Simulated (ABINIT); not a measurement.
# CdS (Hawleyite): G0W0 in ABINIT against the wavefunction cutoff in GW

How does the gap of CdS (Hawleyite) converge in the wavefunction cutoff in GW?

Program: ABINIT 10.8.3. Level of theory: PBE and many-body steps on it, plane waves. Results are calculated unless marked as measured.

## (1) Set-up

It takes space group F-43m (No. 216, cubic). Conventional cell: a = 5.833 Å, b = 5.833 Å, c = 5.833 Å, α = 90.00°, β = 90.00°, γ = 90.00°. Nearest to Cd lie 4 S at 2.53 Å. Nearest to S lie 4 Cd at 2.53 Å. Farther neighbours and most contacts between anions are not listed.

The cell and positions come from the Crystallography Open Database and are kept as given unless a step says otherwise.

## (2) Screening, 4×4×4 mesh, 93 bands, screening to 163.3 eV

This step: ABINIT 10.8.3; RPA screening on PBE, plane waves, norm-conserving pseudopotentials.

The RPA dielectric matrix is built and inverted for each q.

run.abi reads:

```
acell 3*1.0 Angstrom
rprim 
  -0.000000000000 2.916500000000 2.916500000000
  2.916500000000 -0.000000000000 2.916500000000
  2.916500000000 2.916500000000 -0.000000000000
ntypat 2
znucl 48 16
natom 2
typat 1 2
xred 
  0.000000000000 0.000000000000 0.000000000000
  0.250000000000 0.250000000000 0.250000000000
pp_dirpath "pseudos"
pseudos "Cd.upf, S.upf"
ecut 47
ngkpt 4 4 4
nshiftk 1
shiftk 0 0 0
kptopt 1
chksymbreak 0
istwfk *1
occopt 1
irdwfk 1
optdriver 3
nband 93
ecuteps 6
inclvkb 2
awtr 1
symchi 1
ecutwfn 14.1
indata_prefix "in"
outdata_prefix "out"
tmpdata_prefix "tmp"
```

Launch:

```
> OMP_NUM_THREADS=1 mpirun -n 8 abinit run.abi > log
```

The program printed:

```text
.Version 10.8.3 of ABINIT. v10.8.2 released Aug 2026.

 Symmetries : space group F-4 3 m (#216); Bravais cF (face-center cubic)
[... echo of the input left out ...]
== DATASET  1 ==================================================================
-   mpi_nproc: 8, omp_nthreads: 1 (-1 if OMP is not activated)

--- !DatasetInfo
iteration_state: {dtset: 1, }
dimensions: {natom: 2, nkpt: 8, mband: 93, nsppol: 1, nspinor: 1, nspden: 1, mpw: 869, }
cutoff_energies: {ecut:  14.1, pawecutdg:  -1.0, }
electrons: {nelect:   2.60000000E+01, charge:   0.00000000E+00, occopt:   1.00000000E+00, tsmear:   1.00000000E-02, }

 SCREENING: Calculation of the susceptibility and dielectric matrices

 Based on a program developped by R.W. Godby, V. Olevano, G. Onida, and L. Reining.
 Incorporated in ABINIT by V. Olevano, G.-M. Rignanese, and M. Torrent.
.Using double precision arithmetic ; gwpc =  8

[... cell and pseudopotentials left out ...]
--------------------------------------------------------------------------------

 ==== K-mesh for the wavefunctions ====
 Number of points in the irreducible wedge :     8
[... list of points left out ...]
 Together with 24 symmetry operations and time-reversal symmetry
 yields    64 points in the full Brillouin Zone.

 ==== Q-mesh for the screening function ====
 Number of points in the irreducible wedge :     8
[... list of points left out ...]
 Together with 24 symmetry operations and time-reversal symmetry
 yields    64 points in the full Brillouin Zone.

 setmesh: FFT mesh size selected  =    24x   24x   24
          total number of points  =        13824

 vcoul_init : cutoff-mode = AUXILIARY_FUNCTION
 q-points for optical limit:   1
     1)      0.000010    0.000020    0.000030

- screening: taking advantage of time-reversal symmetry
- Maximum band index for partially occupied states nbvw = 13
- Remaining bands to be divided among processors   nbcw = 80
- Number of bands treated by each node ~10

 Number of electrons calculated from density =   25.7713; Expected =   26.0000
 average of density, n =  0.076971
 r_s =    1.4584
 omega_plasma =   26.7620 [eV]

 calculating chi0 at frequencies [eV] :
  1    0.000000E+00    0.000000E+00
  2    0.000000E+00    2.676196E+01

--------------------------------------------------------------------------------
  q-point number  1        q = ( 0.000000, 0.000000, 0.000000) [r.l.u.]
--------------------------------------------------------------------------------
[... chi0 elements left out ...]
 For q-point:  0.000010 0.000020 0.000030
  dielectric constant =  11.2094
  dielectric constant without local fields =  11.9287

  Average fulfillment of the sum rule on Im[epsilon] for q-point    1 :     58.04  [%]
[... wings left out ...]
  q-point number  2        q = ( 0.250000, 0.000000, 0.000000) [r.l.u.]
--------------------------------------------------------------------------------
[... chi0 elements left out ...]
  Average fulfillment of the sum rule on Im[epsilon] for q-point    2 :     72.50  [%]

 [... 6 further q-points ...]
```

It took 11 s on 8 MPI ranks of AMD EPYC 7R43, shared host; peak memory 0.91 GiB; 85 s of CPU time.

This step gave:

| Property | Result |
| --- | --- |
| ε∞ with local fields, on this mesh, along the program's q direction | 11.21 |
| the same without local fields | 11.93 |
| plasma frequency | 26.76 eV |
| plane waves in the screening matrix | 259 |

Local fields lower ε∞ by 6 %. On a Γ-centred mesh this coarse the value itself is usually too large, while a short band sum pulls it down.

## (3) 14.1 Ha

This step: G0W0 on PBE, plane waves, norm-conserving pseudopotentials.

Changes to run.abi since step 2:

```diff
@@ -23,8 +23,15 @@
 irdwfk 1
-optdriver 3
+optdriver 4
 nband 93
+gwcalctyp 0
+ecutsigx 14.1
+symsigma 1
+nkptgw 1
+kptgw 
+  0.0000000000 0.0000000000 0.0000000000
+bdgw 
+  11 17
 ecuteps 6
-inclvkb 2
-awtr 1
-symchi 1
+irdscr 1
+ppmodel 1
 ecutwfn 14.1
```

The program printed:

```text
.Version 10.8.3 of ABINIT. v10.8.2 released Aug 2026.

 Symmetries : space group F-4 3 m (#216); Bravais cF (face-center cubic)
[... echo of the input left out ...]
== DATASET  1 ==================================================================
-   mpi_nproc: 8, omp_nthreads: 1 (-1 if OMP is not activated)

--- !DatasetInfo
iteration_state: {dtset: 1, }
dimensions: {natom: 2, nkpt: 8, mband: 93, nsppol: 1, nspinor: 1, nspden: 1, mpw: 869, }
cutoff_energies: {ecut:  14.1, pawecutdg:  -1.0, }
electrons: {nelect:   2.60000000E+01, charge:   0.00000000E+00, occopt:   1.00000000E+00, tsmear:   1.00000000E-02, }

 SIGMA: Calculation of the GW corrections

 Based on a program developped by R.W. Godby, V. Olevano, G. Onida, and L. Reining.
 Incorporated in ABINIT by V. Olevano, G.-M. Rignanese, and M. Torrent.
.Using double precision arithmetic ; gwpc =  8

[... cell and pseudopotentials left out ...]
--------------------------------------------------------------------------------

 ==== K-mesh for the wavefunctions ====
 Number of points in the irreducible wedge :     8
[... list of points left out ...]
 Together with 24 symmetry operations and time-reversal symmetry
 yields    64 points in the full Brillouin Zone.

 ==== Q-mesh for screening function ====
 Number of points in the irreducible wedge :     8
[... list of points left out ...]
 Together with 24 symmetry operations and time-reversal symmetry
 yields    64 points in the full Brillouin Zone.

 vcoul_init : cutoff-mode = AUXILIARY_FUNCTION
 q-points for optical limit:   1
     1)      0.000010    0.000020    0.000030
 setmesh: FFT mesh size selected  =    25x   25x   25
          total number of points  =        15625

 Number of electrons calculated from density =   25.7713; Expected =   26.0000
 average of density, n =  0.076971
 r_s =    1.4584
 omega_plasma =   26.7620 [eV]

 === KS Band Gaps ===
  >>>> For spin  1
   Minimum direct gap =   1.1447 [eV], located at k-point      :   0.0000  0.0000  0.0000
   Fundamental gap    =   1.1447 [eV], Top of valence bands at :   0.0000  0.0000  0.0000
                                       Bottom of conduction at :   0.0000  0.0000  0.0000
 SIGMA fundamental parameters:
 PLASMON POLE MODEL  1
 number of plane-waves for SigmaX                  869
 number of plane-waves for SigmaC and W            259
 number of plane-waves for wavefunctions           869
 number of bands                                    93
 number of independent spin polarizations            1
 number of spinorial components                      1
 number of k-points in IBZ                           8
 number of q-points in IBZ                           8
 number of symmetry operations                      24
 number of k-points in BZ                           64
 number of q-points in BZ                           64
 number of frequencies for dSigma/dE                 9
 frequency step for dSigma/dE [eV]                0.25
 number of omega for Sigma on real axis              0
 max omega for Sigma on real axis  [eV]           0.00
 zcut for avoiding poles [eV]                     0.10

 EPSILON^-1 parameters (SCR file):
 dimension of the eps^-1 matrix on file            259
 dimension of the eps^-1 matrix used               259
 number of plane-waves for wavefunctions           869
 number of bands                                    93
 number of q-points in IBZ                           8
 number of frequencies                               2
 number of real frequencies                          1
 number of imag frequencies                          1

 matrix elements of self-energy operator (all in [eV])

 Perturbative Calculation

--- !SelfEnergy_ee
iteration_state: {dtset: 1, }
kpoint     : [   0.000,    0.000,    0.000, ]
spin       : 1
KS_gap     :    1.145
QP_gap     :    1.891
Delta_QP_KS:    0.746
data: !SigmaeeData |
     Band     E0 <VxcDFT>   SigX SigC(E0)      Z dSigC/dE  Sig(E)    E-E0       E
       11   4.366 -15.212 -17.980   2.142   0.783  -0.277 -15.702  -0.489   3.877
       12   4.366 -15.212 -17.980   2.142   0.783  -0.277 -15.702  -0.489   3.877
       13   4.366 -15.212 -17.980   2.142   0.783  -0.277 -15.702  -0.489   3.877
       14   5.511 -10.427  -6.459  -3.653   0.813  -0.230 -10.170   0.257   5.768
       15  10.897 -10.581  -5.612  -4.208   0.811  -0.234  -9.965   0.616  11.514
       16  10.897 -10.581  -5.612  -4.208   0.811  -0.234  -9.965   0.616  11.514
       17  10.897 -10.581  -5.612  -4.208   0.811  -0.234  -9.965   0.616  11.514

== END DATASET(S) ==============================================================
================================================================================

 -outvars: echo values of variables after computation  --------
           etotal      0.0000000000E+00
            nband          93
             nkpt           8
          spgroup         216
 [... the other variables as echoed above ...]

 Calculation completed.
```

Run time: 5.5 s. Hardware: 8 MPI ranks; peak memory 0.87 GiB; 41 s of CPU time.

This step gave:

```yaml
g0w0_gap_on_the_points_computed: 1.891 eV
starting_gap_on_the_mesh: 1.145 eV
k_of_the_valence_top: 0, 0, 0
k_of_the_conduction_bottom: 0, 0, 0
z_at_the_valence_top: 0.783
z_at_the_conduction_bottom: 0.813
least_direct_g0w0_gap_on_the_computed_points: 1.891 eV
```

## (4) Screening, 4×4×4 mesh, 93 bands, screening to 163.3 eV

This step: RPA screening on PBE, plane waves, norm-conserving pseudopotentials.

Changes to run.abi since step 3:

```diff
@@ -23,16 +23,9 @@
 irdwfk 1
-optdriver 4
+optdriver 3
 nband 93
-gwcalctyp 0
-ecutsigx 14.1
-symsigma 1
-nkptgw 1
-kptgw 
-  0.0000000000 0.0000000000 0.0000000000
-bdgw 
-  11 17
 ecuteps 6
-irdscr 1
-ppmodel 1
-ecutwfn 14.1
+inclvkb 2
+awtr 1
+symchi 1
+ecutwfn 23.5
 indata_prefix "in"
```

The program printed:

```text
.Version 10.8.3 of ABINIT. v10.8.2 released Aug 2026.

 Symmetries : space group F-4 3 m (#216); Bravais cF (face-center cubic)
[... echo of the input left out ...]
== DATASET  1 ==================================================================
-   mpi_nproc: 8, omp_nthreads: 1 (-1 if OMP is not activated)

--- !DatasetInfo
iteration_state: {dtset: 1, }
dimensions: {natom: 2, nkpt: 8, mband: 93, nsppol: 1, nspinor: 1, nspden: 1, mpw: 1837, }
cutoff_energies: {ecut:  23.5, pawecutdg:  -1.0, }
electrons: {nelect:   2.60000000E+01, charge:   0.00000000E+00, occopt:   1.00000000E+00, tsmear:   1.00000000E-02, }

 SCREENING: Calculation of the susceptibility and dielectric matrices

 Based on a program developped by R.W. Godby, V. Olevano, G. Onida, and L. Reining.
 Incorporated in ABINIT by V. Olevano, G.-M. Rignanese, and M. Torrent.
.Using double precision arithmetic ; gwpc =  8

[... cell and pseudopotentials left out ...]
--------------------------------------------------------------------------------

 ==== K-mesh for the wavefunctions ====
 Number of points in the irreducible wedge :     8
[... list of points left out ...]
 Together with 24 symmetry operations and time-reversal symmetry
 yields    64 points in the full Brillouin Zone.

 ==== Q-mesh for the screening function ====
 Number of points in the irreducible wedge :     8
[... list of points left out ...]
 Together with 24 symmetry operations and time-reversal symmetry
 yields    64 points in the full Brillouin Zone.

 setmesh: FFT mesh size selected  =    25x   25x   25
          total number of points  =        15625

 vcoul_init : cutoff-mode = AUXILIARY_FUNCTION
 q-points for optical limit:   1
     1)      0.000010    0.000020    0.000030

- screening: taking advantage of time-reversal symmetry
- Maximum band index for partially occupied states nbvw = 13
- Remaining bands to be divided among processors   nbcw = 80
- Number of bands treated by each node ~10

 Number of electrons calculated from density =   25.9800; Expected =   26.0000
 average of density, n =  0.077594
 r_s =    1.4544
 omega_plasma =   26.8701 [eV]

 calculating chi0 at frequencies [eV] :
  1    0.000000E+00    0.000000E+00
  2    0.000000E+00    2.687008E+01

--------------------------------------------------------------------------------
  q-point number  1        q = ( 0.000000, 0.000000, 0.000000) [r.l.u.]
--------------------------------------------------------------------------------
[... chi0 elements left out ...]
 For q-point:  0.000010 0.000020 0.000030
  dielectric constant =  11.0932
  dielectric constant without local fields =  11.8039

  Average fulfillment of the sum rule on Im[epsilon] for q-point    1 :     58.70  [%]
[... wings left out ...]
  q-point number  2        q = ( 0.250000, 0.000000, 0.000000) [r.l.u.]
--------------------------------------------------------------------------------
[... chi0 elements left out ...]
  Average fulfillment of the sum rule on Im[epsilon] for q-point    2 :     72.23  [%]

 [... 6 further q-points ...]
```

Run time: 11 s. Hardware: 8 MPI ranks; peak memory 1 GiB; 87 s of CPU time.

This step gave:

```
ε∞ with local fields, on this mesh, along the program's q direction : 11.09
the same without local fields                                       : 11.80
plasma frequency                                                    : 26.87 eV
plane waves in the screening matrix                                 : 259
```

## (5) 23.5 Ha

The self-energy is evaluated for the states that the input lists, and the levels follow from it, in one-shot runs by the linearised quasiparticle equation.

This step: G0W0 on PBE, plane waves, norm-conserving pseudopotentials.

Changes to run.abi since step 4:

```diff
@@ -23,8 +23,15 @@
 irdwfk 1
-optdriver 3
+optdriver 4
 nband 93
+gwcalctyp 0
+ecutsigx 23.5
+symsigma 1
+nkptgw 1
+kptgw 
+  0.0000000000 0.0000000000 0.0000000000
+bdgw 
+  11 17
 ecuteps 6
-inclvkb 2
-awtr 1
-symchi 1
+irdscr 1
+ppmodel 1
 ecutwfn 23.5
```

The program printed:

```text
.Version 10.8.3 of ABINIT. v10.8.2 released Aug 2026.

 Symmetries : space group F-4 3 m (#216); Bravais cF (face-center cubic)
[... echo of the input left out ...]
== DATASET  1 ==================================================================
-   mpi_nproc: 8, omp_nthreads: 1 (-1 if OMP is not activated)

--- !DatasetInfo
iteration_state: {dtset: 1, }
dimensions: {natom: 2, nkpt: 8, mband: 93, nsppol: 1, nspinor: 1, nspden: 1, mpw: 1837, }
cutoff_energies: {ecut:  23.5, pawecutdg:  -1.0, }
electrons: {nelect:   2.60000000E+01, charge:   0.00000000E+00, occopt:   1.00000000E+00, tsmear:   1.00000000E-02, }

 SIGMA: Calculation of the GW corrections

 Based on a program developped by R.W. Godby, V. Olevano, G. Onida, and L. Reining.
 Incorporated in ABINIT by V. Olevano, G.-M. Rignanese, and M. Torrent.
.Using double precision arithmetic ; gwpc =  8

[... cell and pseudopotentials left out ...]
--------------------------------------------------------------------------------

 ==== K-mesh for the wavefunctions ====
 Number of points in the irreducible wedge :     8
[... list of points left out ...]
 Together with 24 symmetry operations and time-reversal symmetry
 yields    64 points in the full Brillouin Zone.

 ==== Q-mesh for screening function ====
 Number of points in the irreducible wedge :     8
[... list of points left out ...]
 Together with 24 symmetry operations and time-reversal symmetry
 yields    64 points in the full Brillouin Zone.

 vcoul_init : cutoff-mode = AUXILIARY_FUNCTION
 q-points for optical limit:   1
     1)      0.000010    0.000020    0.000030
 setmesh: FFT mesh size selected  =    36x   36x   36
          total number of points  =        46656

 Number of electrons calculated from density =   25.9800; Expected =   26.0000
[...]
number of q-points in BZ                           64
 number of frequencies for dSigma/dE                 9
 frequency step for dSigma/dE [eV]                0.25
 number of omega for Sigma on real axis              0
 max omega for Sigma on real axis  [eV]           0.00
 zcut for avoiding poles [eV]                     0.10

 EPSILON^-1 parameters (SCR file):
 dimension of the eps^-1 matrix on file            259
 dimension of the eps^-1 matrix used               259
 number of plane-waves for wavefunctions          1837
 number of bands                                    93
 number of q-points in IBZ                           8
 number of frequencies                               2
 number of real frequencies                          1
 number of imag frequencies                          1

 matrix elements of self-energy operator (all in [eV])

 Perturbative Calculation

--- !SelfEnergy_ee
iteration_state: {dtset: 1, }
kpoint     : [   0.000,    0.000,    0.000, ]
spin       : 1
KS_gap     :    1.145
QP_gap     :    2.025
Delta_QP_KS:    0.880
data: !SigmaeeData |
     Band     E0 <VxcDFT>   SigX SigC(E0)      Z dSigC/dE  Sig(E)    E-E0       E
       11   4.366 -15.384 -18.370   2.183   0.782  -0.279 -16.012  -0.628   3.738
       12   4.366 -15.384 -18.370   2.183   0.782  -0.279 -16.012  -0.628   3.738
       13   4.366 -15.384 -18.370   2.183   0.782  -0.279 -16.012  -0.628   3.738
       14   5.511 -10.597  -6.625  -3.662   0.813  -0.230 -10.345   0.252   5.763
       15  10.897 -10.631  -5.769  -4.214   0.811  -0.233 -10.106   0.525  11.423
       16  10.897 -10.631  -5.769  -4.214   0.811  -0.233 -10.106   0.525  11.423
       17  10.897 -10.631  -5.769  -4.214   0.811  -0.233 -10.106   0.525  11.423

== END DATASET(S) ==============================================================
================================================================================

 -outvars: echo values of variables after computation  --------
           etotal      0.0000000000E+00
            nband          93
             nkpt           8
          spgroup         216
 [... the other variables as echoed above ...]

 Calculation completed.
```

The job ended after 5.9 s (8 MPI ranks; peak memory 1.1 GiB).

This step gave:

```yaml
g0w0_gap_on_the_points_computed: 2.025 eV
starting_gap_on_the_mesh: 1.145 eV
k_of_the_valence_top: 0, 0, 0
k_of_the_conduction_bottom: 0, 0, 0
z_at_the_valence_top: 0.782
z_at_the_conduction_bottom: 0.813
least_direct_g0w0_gap_on_the_computed_points: 2.025 eV
```

The gap on the mesh goes from 1.14 eV to 2.02 eV, a correction of +0.88 eV.

## (6) Screening, 4×4×4 mesh, 93 bands, screening to 163.3 eV

This step: RPA screening on PBE, plane waves, norm-conserving pseudopotentials.

Changes to run.abi since step 5:

```diff
@@ -23,16 +23,9 @@
 irdwfk 1
-optdriver 4
+optdriver 3
 nband 93
-gwcalctyp 0
-ecutsigx 23.5
-symsigma 1
-nkptgw 1
-kptgw 
-  0.0000000000 0.0000000000 0.0000000000
-bdgw 
-  11 17
 ecuteps 6
-irdscr 1
-ppmodel 1
-ecutwfn 23.5
+inclvkb 2
+awtr 1
+symchi 1
+ecutwfn 35.2
 indata_prefix "in"
```

The program printed:

```text
.Version 10.8.3 of ABINIT. v10.8.2 released Aug 2026.

 Symmetries : space group F-4 3 m (#216); Bravais cF (face-center cubic)
[... echo of the input left out ...]
== DATASET  1 ==================================================================
-   mpi_nproc: 8, omp_nthreads: 1 (-1 if OMP is not activated)

--- !DatasetInfo
iteration_state: {dtset: 1, }
dimensions: {natom: 2, nkpt: 8, mband: 93, nsppol: 1, nspinor: 1, nspden: 1, mpw: 3383, }
cutoff_energies: {ecut:  35.2, pawecutdg:  -1.0, }
[...]
--------------------------------------------------------------------------------
[... chi0 elements left out ...]
 For q-point:  0.000010 0.000020 0.000030
  dielectric constant =  11.0661
  dielectric constant without local fields =  11.7740

  Average fulfillment of the sum rule on Im[epsilon] for q-point    1 :     58.78  [%]
[... wings left out ...]
  q-point number  2        q = ( 0.250000, 0.000000, 0.000000) [r.l.u.]
--------------------------------------------------------------------------------
[... chi0 elements left out ...]
  Average fulfillment of the sum rule on Im[epsilon] for q-point    2 :     72.29  [%]

 [... 6 further q-points ...]
```

Run time: 16 s. Hardware: 8 MPI ranks; peak memory 1.4 GiB.

This step gave:

- ε∞ with local fields, on this mesh, along the program's q direction: 11.07
- the same without local fields: 11.77
- plasma frequency: 26.88 eV
- plane waves in the screening matrix: 259

[end of part 1 of 2]

[Paths, hosts, dates, memory and timing lines, banners, echoed tables and standing remarks are left out of the program output.]

[Logs are printed without paths, hosts, clocks, repeated set-up lines and the standing remarks that a program may print on its own settings, such as how far it seeks lower states.]

[Runs of the session that timed out or met a known fault of the program may be left out.]

[Hosts, paths, dates, database ids (printed as entryN), source tags and the programs' standing remarks are cut or masked in the printed files.]

[G0W0 gaps are taken among the corrected bands and points alone; a level outside them can change the order at an edge.]

[Where the unnamed code stands beside ABINIT at settings called matched, ABINIT's density can come from a denser mesh and the files from another edition; pairs whose starting gaps differed by over 0.03 eV were left out, so agreement reads better than it is.]
